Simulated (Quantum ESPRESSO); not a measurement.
# The (100) face of rock-salt TaN (12-atom slab): surface electronic structure

Wanted: the bands by layer, the work function or ionisation potential, and valence spectra of the (100) face of rock-salt TaN (12-atom slab). Spin–orbit coupling is left out of the bands unless a step names it.

Program: Quantum ESPRESSO 7.5. Level of theory: DFT, PBEsol, plane waves, ultrasoft GBRV pseudopotentials, scalar-relativistic. Results are calculated unless marked as measured.

## 1. Starting point

The cell holds 12 atoms: 6 N and 6 Ta. Its edges and angles: a = 3.082 Å, b = 4.358 Å, c = 23.895 Å, α = 90.0°, β = 90.0°, γ = 135.0°. It derives from TaN. How the cell was made: stoichiometric; both faces alike; atoms in the cell: 12. Regions: L1, 2 atoms (1 Ta and 1 N); L2, 2 atoms (1 Ta and 1 N); L3, 2 atoms (1 N and 1 Ta); mid, 2 atoms (1 N and 1 Ta); rest, 4 atoms (2 N and 2 Ta). Vacuum lies along c.

## 2. Relaxing the atoms

The cut or typed positions aren't at rest, and spectra shift with geometry, so the relaxation comes first. 4 atoms are held to stand for the bulk.

File relax.in:

```
&control
  calculation = 'relax'
  prefix = 'pes'
  outdir = './tmp'
  pseudo_dir = './pp'
  tprnfor = .true.
  nstep = 45
  forc_conv_thr = 0.00117
/
&system
  ibrav = 0
  nat = 12
  ntyp = 3
  ecutwfc = 40.0
  ecutrho = 200.0
  occupations = 'smearing'
  nbnd = 66
  smearing = 'fd'
  degauss = 0.00147
  nspin = 2
  starting_magnetization(2) = -0.046
  starting_magnetization(3) = 0.046
/
&electrons
  conv_thr = 7.2e-08
  mixing_beta = 0.3
  electron_maxstep = 120
  mixing_mode = 'local-TF'
/
&ions
/
ATOMIC_SPECIES
N 14.0070 n_pbesol_v1.2.uspp.F.UPF
Ta 180.9479 ta_pbesol_v1.uspp.F.UPF
Ta1 180.9479 ta_pbesol_v1.uspp.F.UPF
CELL_PARAMETERS angstrom
 3.081571352 0.000000000 0.000000000
 -3.081571352 3.081571352 0.000000000
 0.000000000 0.000000000 23.895000000
ATOMIC_POSITIONS crystal
N 1.000000000 1.000000000 0.727976564
Ta 1.000000000 0.500000000 0.727976564
N 1.000000000 0.500000000 0.636785938
Ta 1.000000000 1.000000000 0.636785938
N 1.000000000 1.000000000 0.545595313 0 0 0
Ta 1.000000000 0.500000000 0.545595313 0 0 0
N 1.000000000 0.500000000 0.454404687 0 0 0
Ta 1.000000000 1.000000000 0.454404687 0 0 0
N 1.000000000 1.000000000 0.363214062
Ta 1.000000000 0.500000000 0.363214062
Ta1 1.000000000 1.000000000 0.272023436
N 1.000000000 0.500000000 0.272023436
K_POINTS automatic
10 10 1 0 0 0
```

Launch:

```sh
$ OMP_NUM_THREADS=1 mpirun -n 4 pw.x -nk 4 -in relax.in > relax.out
```

The program printed:

```text
Program PWSCF v.7.5 starts

     This program is part of the open-source Quantum ESPRESSO suite
     for quantum simulation of materials; please cite
         "P. Giannozzi et al., J. Phys.:Condens. Matter 21 395502 (2009);
         "P. Giannozzi et al., J. Phys.:Condens. Matter 29 465901 (2017);
         "P. Giannozzi et al., J. Chem. Phys. 152 154105 (2020);
          URL
     in publications or presentations arising from this work. More details at

     Parallel version (MPI & OpenMP), running on       4 processor cores
     Number of MPI processes:                 4
     Threads/MPI process:                     1

     MPI processes distributed on     1 nodes
     108851 MiB available memory on the printing compute node when the environment starts

     Current dimensions of program PWSCF are:
     Max number of different atomic species (ntypx) = 10
     Max number of k-points (npk) =  40000
     Max angular momentum in pseudopotentials (lmaxx) =  4
     Message from routine setup:
     using ibrav=0 with symmetry is DISCOURAGED, use correct ibrav instead

     K-points division:     npool     =       4
     Subspace diagonalization in iterative solution of the eigenvalue problem:
     a serial algorithm will be used

     G-vector sticks info
     --------------------
     sticks:   dense  smooth     PW     G-vecs:    dense   smooth      PW
     Sum         545     437    137                73179    52433    9285

     Using Slab Decomposition

     bravais-lattice index     =            0
     lattice parameter (alat)  =       5.8233  a.u.
     unit-cell volume          =    1531.2570 (a.u.)^3
     number of atoms/cell      =           12
     number of atomic types    =            3
     number of electrons       =       108.00
     number of Kohn-Sham states=           66
     kinetic-energy cutoff     =      40.0000  Ry
     charge density cutoff     =     200.0000  Ry
     scf convergence threshold =      7.2E-08
     mixing beta               =       0.3000
     number of iterations used =            8  local-TF  mixing
     energy convergence thresh.=      1.0E-04
     force convergence thresh. =      1.2E-03
     Exchange-correlation= SLA  PW   PSX  PSC
                           (   1   4  10   8   0   0   0)
     nstep                     =           45

     celldm(1)=   5.823326  celldm(2)=   0.000000  celldm(3)=   0.000000
     celldm(4)=   0.000000  celldm(5)=   0.000000  celldm(6)=   0.000000

     crystal axes: (cart. coord. in units of alat)
               a(1) = (   1.000000   0.000000   0.000000 )
               a(2) = (  -1.000000   1.000000   0.000000 )
               a(3) = (   0.000000   0.000000   7.754161 )

     reciprocal axes: (cart. coord. in units 2 pi/alat)
               b(1) = (  1.000000  1.000000 -0.000000 )
               b(2) = (  0.000000  1.000000  0.000000 )
               b(3) = (  0.000000 -0.000000  0.128963 )

     PseudoPot. # 1 for N  read from file:
     ./pp/n_pbesol_v1.2.uspp.F.UPF
     Pseudo is Ultrasoft + core correction, Zval =  5.0
     Generated by new atomic code, or converted to UPF format
     Using radial grid of  729 points,  4 beta functions with:
                l(1) =   0
                l(2) =   0
                l(3) =   1
                l(4) =   1
     Q(r) pseudized with  8 coefficients,  rinner =    0.900   0.900   0.900

     PseudoPot. # 2 for Ta read from file:
     ./pp/ta_pbesol_v1.uspp.F.UPF
     Pseudo is Ultrasoft + core correction, Zval = 13.0
     Generated by new atomic code, or converted to UPF format
     Using radial grid of  921 points,  7 beta functions with:
                l(1) =   0
                l(2) =   0
                l(3) =   1
                l(4) =   1
                l(5) =   2
                l(6) =   2
                l(7) =   3
     Q(r) pseudized with  6 coefficients,  rinner =    1.300   1.300   1.300
                                                       1.300   1.300   1.300
                                                       1.300

     PseudoPot. # 3 for Ta read from file:
     ./pp/ta_pbesol_v1.uspp.F.UPF
     Pseudo is Ultrasoft + core correction, Zval = 13.0
     Generated by new atomic code, or converted to UPF format
     Using radial grid of  921 points,  7 beta functions with:
                l(1) =   0
                l(2) =   0
                l(3) =   1
                l(4) =   1
                l(5) =   2
                l(6) =   2
                l(7) =   3
     Q(r) pseudized with  6 coefficients,  rinner =    1.300   1.300   1.300
                                                       1.300   1.300   1.300
                                                       1.300

     atomic species   valence    mass     pseudopotential
     N                 5.00    14.00700     N ( 1.00)
     Ta               13.00   180.94790     Ta( 1.00)
     Ta1              13.00   180.94790     Ta( 1.00)

     Starting magnetic structure
     atomic species   magnetization
     N               0.000
     Ta             -0.046
     Ta1             0.046

      8 Sym. Ops. (no inversion) found

   Cartesian axes

     site n.     atom                  positions (alat units)
         1        N      tau(   1) = (   0.0000000   1.0000000   5.6448474  )
         2        Ta     tau(   2) = (   0.5000000   0.5000000   5.6448474  )
         3        N      tau(   3) = (   0.5000000   0.5000000   4.9377406  )
         4        Ta     tau(   4) = (   0.0000000   1.0000000   4.9377406  )
         5        N      tau(   5) = (   0.0000000   1.0000000   4.2306338  )
         6        Ta     tau(   6) = (   0.5000000   0.5000000   4.2306338  )
         7        N      tau(   7) = (   0.5000000   0.5000000   3.5235270  )
         8        Ta     tau(   8) = (   0.0000000   1.0000000   3.5235270  )
         9        N      tau(   9) = (   0.0000000   1.0000000   2.8164203  )
        10        Ta     tau(  10) = (   0.5000000   0.5000000   2.8164203  )
        11        Ta1    tau(  11) = (   0.0000000   1.0000000   2.1093135  )
        12        N      tau(  12) = (   0.5000000   0.5000000   2.1093135  )

     number of k points=    21  Fermi-Dirac smearing, width (Ry)=  0.0015
                       cart. coord. in units 2pi/alat
        k(    1) = (   0.0000000   0.0000000   0.0000000), wk =   0.0100000
        k(    2) = (   0.0000000   0.1000000   0.0000000), wk =   0.0400000
        k(    3) = (   0.0000000   0.2000000   0.0000000), wk =   0.0400000
        k(    4) = (   0.0000000   0.3000000   0.0000000), wk =   0.0400000
[...]
total energy              =    -971.85922150 Ry
     estimated scf accuracy    <       0.00000033 Ry

     total magnetization       =     0.00 Bohr mag/cell
     absolute magnetization    =     0.00 Bohr mag/cell

     iteration # 12     ecut=    40.00 Ry     beta= 0.30
     Davidson diagonalization with overlap
     ethr =  3.09E-10,  avg # of iterations =  2.5

     negative rho (up, down):  2.916E-01 2.916E-01

     total cpu time spent up to now is      534.0 secs

     total energy              =    -971.85922154 Ry
     estimated scf accuracy    <       0.00000015 Ry

     total magnetization       =     0.00 Bohr mag/cell
     absolute magnetization    =     0.00 Bohr mag/cell

     iteration # 13     ecut=    40.00 Ry     beta= 0.30
     Davidson diagonalization with overlap
     ethr =  1.43E-10,  avg # of iterations =  3.2

     negative rho (up, down):  2.916E-01 2.916E-01

     Magnetic moment per site  (integrated on atomic sphere of radius R)
[...]
atom   5 (R=0.276)  charge=  4.6027  magn=  0.0000
     atom   6 (R=0.276)  charge=  8.3327  magn= -0.0000
     atom   7 (R=0.276)  charge=  4.6027  magn= -0.0000
     atom   8 (R=0.276)  charge=  8.3327  magn= -0.0000
     atom   9 (R=0.276)  charge=  4.6301  magn=  0.0000
     atom  10 (R=0.276)  charge=  8.3533  magn=  0.0000
     atom  11 (R=0.276)  charge=  8.3167  magn= -0.0000
     atom  12 (R=0.276)  charge=  4.4852  magn= -0.0000

     total cpu time spent up to now is      544.8 secs

     End of self-consistent calculation

 ------ SPIN UP ------------

[...]
k = 0.0000-0.5000 0.0000 (  6536 PWs
[... cut ...]
9   7.4578   7.4578   9.3077   9.3077  11.7944  11.7944
[...]
k =-0.5000-0.5000 0.0000 (  6600 PWs)   bands (ev):

[...]
------ SPIN DOWN ----------

[...]
k = 0.0000-0.5000 0.0000 (  6536 PWs)   bands (ev):

[...]
k = 0.2000 0.3000 0.0000 (  6562 PWs)   bands (ev):

[...]
k = 0.2000 0.4000 0.0000 (  6539 PWs)   bands (ev):

[...]
13.3107  13.3795

          k = 0.2000 0.5000 0.0000 (  6544 PWs)   bands (ev):

[...]
13.5918  13.5918

          k = 0.3000 0.3000 0.0000 (  6580 PWs)   bands (ev):

[...]
13.3669  13.3857

          k = 0.3000 0.4000 0.0000 (  6543 PWs)   bands (ev):

[...]
13.7639  13.8637

          k = 0.3000 0.5000 0.0000 (  6556 PWs)   bands (ev):

[...]
13.9806  13.9806

          k = 0.4000 0.4000 0.0000 (  6590 PWs)   bands (ev):

[...]
13.9846  14.0585

          k = 0.4000 0.5000 0.0000 (  6600 PWs)   bands (ev):

[...]
14.2702  14.2702

          k =-0.5000-0.5000 0.0000 (  6600 PWs)   bands (ev):

   -58.7999 -58.7999 -58.5484 -58.5484 -58.4769 -58.4769 -25.7958 -25.7958
   -25.6132 -25.6132 -25.5185 -25.5185 -25.4599 -25.4599 -25.4206 -25.4206
   -25.2015 -25.2015 -25.1282 -25.1282 -25.1238 -25.1238 -25.0041 -25.0041
    -6.9792  -6.9792  -6.5858  -6.5858  -5.2752  -5.2752   3.4968   3.4968
     3.7105   3.7105   3.8418   3.8418   3.9302   3.9302   4.8883   4.8883
     4.9066   4.9066   5.4257   5.4257   5.6132   5.6132   5.7160   5.7160
     6.6988   6.6988   7.2386   7.2386   9.2542   9.2542  11.8268  11.8268
    12.6725  12.6725  13.7815  13.7815  13.8297  13.8297  14.3296  14.3297
    14.3875  14.3875

     the Fermi energy is    10.6304 ev

!    total energy              =    -971.87537703 Ry
     estimated scf accuracy    <          9.3E-10 Ry
     smearing contrib. (-TS)   =      -0.00060960 Ry
     internal energy E=F+TS    =    -971.87476744 Ry

     The total energy is F=E-TS. E is the sum of the following terms:
     one-electron contribution =   -6756.51603211 Ry
     hartree contribution      =    3408.06669267 Ry
     xc contribution           =    -284.85057276 Ry
     ewald contribution        =    2661.42514477 Ry

     total magnetization       =     0.00 Bohr mag/cell
     absolute magnetization    =     0.00 Bohr mag/cell

     convergence has been achieved in  10 iterations

     negative rho (up, down):  2.912E-01 2.912E-01

     Forces acting on atoms (cartesian axes, Ry/au):

[...]
atom    5 type  1   force =     0.00000000    0.00000000    0.03831361
     atom    6 type  2   force =     0.00000000    0.00000000   -0.03897955
     atom    7 type  1   force =     0.00000000    0.00000000   -0.03831360
     atom    8 type  2   force =     0.00000000    0.00000000    0.03897939
     atom    9 type  1   force =     0.00000000    0.00000000   -0.00138717
     atom   10 type  2   force =     0.00000000    0.00000000   -0.00053172
     atom   11 type  3   force =     0.00000000    0.00000000    0.00090036
     atom   12 type  1   force =     0.00000000    0.00000000    0.00053026

     Total force =     0.002569     Total SCF correction =     0.000054
     Energy error            =      4.5E-05 Ry
     Gradient error          =      1.4E-03 Ry/Bohr

     number of scf cycles    =  11
     number of bfgs steps    =  10

     energy             old  =    -971.8753317491 Ry
     energy             new  =    -971.8753770330 Ry

     CASE: energy            _new < energy            _old

     new trust radius        =       0.0031795812 bohr
     new conv_thr            =       0.0000000007 Ry

ATOMIC_POSITIONS (crystal)
N                1.0000000000        1.0000000000        0.7384429521
Ta               1.0000000000        0.5000000000        0.7235540700
N                1.0000000000        0.5000000000        0.6366827351
Ta               1.0000000000        1.0000000000        0.6405004645
N                1.0000000000        1.0000000000        0.5455953130    0   0   0
Ta               1.0000000000        0.5000000000        0.5455953130    0   0   0
N                1.0000000000        0.5000000000        0.4544046870    0   0   0
Ta               1.0000000000        1.0000000000        0.4544046870    0   0   0
N                1.0000000000        1.0000000000        0.3633172450
Ta               1.0000000000        0.5000000000        0.3594995475
Ta1              1.0000000000        1.0000000000        0.2764459195
N                1.0000000000        0.5000000000        0.2615570561

     XML data file
     NEW-OLD atomic charge density approx. for the potential

     negative rho (up, down):  2.912E-01 2.912E-01
     Generating pointlists ...

     total cpu time spent up to now is     1701.3 secs

     per-process dynamical memory:   225.1 Mb

     Self-consistent Calculation

     iteration #  1     ecut=    40.00 Ry     beta= 0.30
     Davidson diagonalization with overlap
     ethr =  1.00E-06,  avg # of iterations =  2.0

     Threshold (ethr) on eigenvalues was too large:
     Diagonalizing with lowered threshold

     Davidson diagonalization with overlap
     ethr =  5.05E-09,  avg # of iterations =  4.2

     negative rho (up, down):  2.912E-01 2.912E-01

     total cpu time spent up to now is     1725.0 secs

     total energy              =    -971.87538452 Ry
     estimated scf accuracy    <       0.00000643 Ry

     total magnetization       =     0.00 Bohr mag/cell
     absolute magnetization    =     0.00 Bohr mag/cell

     iteration #  2     ecut=    40.00 Ry     beta= 0.30
     Davidson diagonalization with overlap
     ethr =  5.95E-09,  avg # of iterations =  1.0

     negative rho (up, down):  2.912E-01 2.912E-01

     total cpu time spent up to now is     1734.5 secs

     total energy              =    -971.87538356 Ry
     estimated scf accuracy    <       0.00000313 Ry

     total magnetization       =     0.00 Bohr mag/cell
     absolute magnetization    =     0.00 Bohr mag/cell

     iteration #  3     ecut=    40.00 Ry     beta= 0.30
     Davidson diagonalization with overlap
     ethr =  2.90E-0
```

Elapsed: 35 min, on 4 MPI ranks of Arm Neoverse V2, shared host.

Relaxation path:

```csv
step,energy less that of the first step (eV),largest force (eV/Å)
1,0.0000,2.1953
2,-0.3163,1.6379
3,-0.5621,1.1282
4,-0.6914,0.8968
5,-0.7383,0.9991
6,-0.7673,1.1530
7,-0.7711,1.1868
8,-0.7740,1.1793
9,-0.7774,1.1419
10,-0.7813,1.0421
11,-0.7819,1.0022
12,-0.7820,0.9908
13,-0.7820,0.9908
```

The atoms that moved most (Å):

| atom | dx | dy | dz | length |
| --- | --- | --- | --- | --- |
| N1 | 0.000 | 0.000 | 0.250 | 0.250 |
| N12 | 0.000 | 0.000 | -0.250 | 0.250 |
| Ta2 | 0.000 | 0.000 | -0.106 | 0.106 |
| Ta11 | 0.000 | 0.000 | 0.106 | 0.106 |
| Ta4 | 0.000 | 0.000 | 0.089 | 0.089 |
| Ta10 | 0.000 | 0.000 | -0.089 | 0.089 |

The relaxed structure:

```cif
data_structure
_symmetry_space_group_name_H-M 'P 1'
_symmetry_Int_Tables_number 1
_cell_length_a 3.0816
_cell_length_b 4.3580
_cell_length_c 23.8950
_cell_angle_alpha 90.000
_cell_angle_beta 90.000
_cell_angle_gamma 135.000
_cell_volume 226.91
loop_
_atom_site_label
_atom_site_type_symbol
_atom_site_fract_x
_atom_site_fract_y
_atom_site_fract_z
_atom_site_occupancy
N1 N 0.00000 0.00000 0.73844 1
Ta2 Ta 0.00000 0.50000 0.72355 1
N3 N 0.00000 0.50000 0.63668 1
Ta4 Ta 0.00000 0.00000 0.64050 1
N5 N 0.00000 0.00000 0.54560 1
Ta6 Ta 0.00000 0.50000 0.54560 1
N7 N 0.00000 0.50000 0.45440 1
Ta8 Ta 0.00000 0.00000 0.45440 1
N9 N 0.00000 0.00000 0.36332 1
Ta10 Ta 0.00000 0.50000 0.35950 1
Ta11 Ta 0.00000 0.00000 0.27645 1
N12 N 0.00000 0.50000 0.26156 1
```

This step gave:

```
free energy  : -13223.0382 eV
Fermi energy : 10.63 eV
```

The relaxation ends 65 meV an atom lower, with a reported largest force of 0.99 eV/Å.

(Part 1 of 5 ends here.)

[Logs are printed without paths, hosts, clocks, repeated set-up lines and the standing remarks that a program may print on its own settings, such as how far it seeks lower states.]

[Hosts, paths, dates, database ids (printed as entryN), source tags and the programs' standing remarks are cut or masked in the printed files.]

[Maps of the electrostatic potential energy from the unnamed code leave out the sawtooth potential of an applied field or a dipole correction, so their vacuum need not be flat; work functions include it.]
